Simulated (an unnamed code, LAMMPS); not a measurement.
# Settings and their price: ionic liquid Pyr13+ triflate with water at 450 K (143 atoms)

Density of this cell: 1.27 g/cm³. The cell holds 143 atoms: 36 C, 4 N, 74 H, 13 O, 4 S and 12 F. Cell: a = 11.389 Å, b = 11.389 Å, c = 11.389 Å, α = 90.0°, β = 90.0°, γ = 90.0°. 4 Pyr13+, 4 triflate, 1 H2O placed at random, at 1.27 g/cm³; overlaps pushed apart, then 10 ps at 700 K with MMFF94 bonds, angles, torsions, charges and radii (Halgren, J. Comput. Chem. 17, 490 (1996)) in harmonic and 12-6 forms; SPC/E water (Berendsen, Grigera and Straatsma, J. Phys. Chem. 91, 6269 (1987)); charges of ions scaled by 0.8. Snapshot after 30 ps at 450 K and fixed volume.

Geometry: as built.

Reference run: Kohn-Sham DFT, PBE+D3(BJ), PAW (set soft_2), plane waves (unnamed code), cutoff 420 eV, Γ point, fixed occupations.

* r.m.s. force component: 1.152 eV/Å
* pressure: 3.67 GPa
* gap (highest filled to lowest empty level): 4.686 eV
* SCF cycles: 10
* time: 4.3 s on 8 threads of AMD EPYC 9R45, shared host

**Question.** The same geometry is run again with each of these changes. How far do the results move, and how long does each run take?
- spin polarised
- JTH PAW set (1500 eV)
- functional PBEsol+D3(BJ)
- functional RPBE+D3(BJ)
- functional LDA (no dispersion)
- cutoff 500 eV
- cutoff 200 eV
- support functions high

Differences are against the plane-wave reference (Kohn-Sham DFT, PBE+D3(BJ), PAW (set soft_2), plane waves), whose r.m.s. force component is 1.15 eV/Å. Energies are set beside the reference only for runs with its functional, potentials and electron count. The program adds a Pulay correction for the finite basis to its stress, so pressure follows the cutoff otherwise than in a code without one. Times are for 8 threads of AMD EPYC 9R45, shared host. The reference's time includes ELF and grids, which some other runs skip.

| run | Δ force, r.m.s. (meV/Å) | share of r.m.s. force (%) | Δ energy (meV/atom) | Δ pressure (GPa) | Δ gap (eV) | cycles | time | host memory (GiB) |
| --- | --- | --- | --- | --- | --- | --- | --- | --- |
| reference | - | - | - | - | - | 10 | 4.3 s | 2.0 |
| spin polarised § | 0.017 | 0.0014 | 0 | 0 | 0 | 12 | 4.8 s | 2.3 |
| JTH PAW set (1500 eV) | 33.1 | 2.87 | - | -0.0483 | 0.0102 | 13 | 37 s | 15 |
| functional PBEsol+D3(BJ) | 152 | 13.2 | - | -0.849 | 0.0725 | 10 | 3.9 s | 2.0 |
| functional RPBE+D3(BJ) | 82.3 | 7.14 | - | 0.281 | -0.0355 | 10 | 4 s | 2.0 |
| functional LDA (no dispersion) | 305 | 26.5 | - | -2.43 | -0.107 | 11 | 4 s | 1.8 |
| cutoff 500 eV | 4.50 | 0.391 | -2.90 | -0.013 | 2.0e-4 | 10 | 4.8 s | 2.5 |
| cutoff 200 eV | 545 | 47.3 | 2167 | 2.09 | -0.136 | 11 | 1.9 s | 0.94 |
| support functions high | 5.92 | 0.514 | -4.48 | -0.0332 | 1.0e-4 | 19 | 2.7 min | 13 |

§ No starting moments were typed, so this run doesn't test for magnetism.

Among the changes of functional, dispersion, potentials or spin set against this reference that can be judged, functional LDA (no dispersion) moves the forces most, by 305 meV/Å r.m.s. (27 %). Left aside, for changing more than the model or being in doubt: spin polarised (0.017 meV/Å). Among numerical settings the force difference runs from 4.5 meV/Å (cutoff 500 eV) to 545 meV/Å (cutoff 200 eV). At 143 atoms the run with support functions high takes roughly 37 times the time of plane waves (whose run also made extra analyses, so the like-for-like ratio is larger), in 19 SCF cycles against 10. In energy the support functions at preset levels lie below plane waves at 420 eV. Their grid holds more waves than that cutoff, so part of the difference is likely the reference's own basis error. 

[Hosts, paths, dates, database ids (printed as entryN), source tags and the programs' standing remarks are cut or masked in the printed files.]

[The MMFF94 radii named for the starting cell were scaled by 0.96; in molecules described by MMFF94, hydrogen bound to N, O or S took a small fixed 12-6 site in their place.]
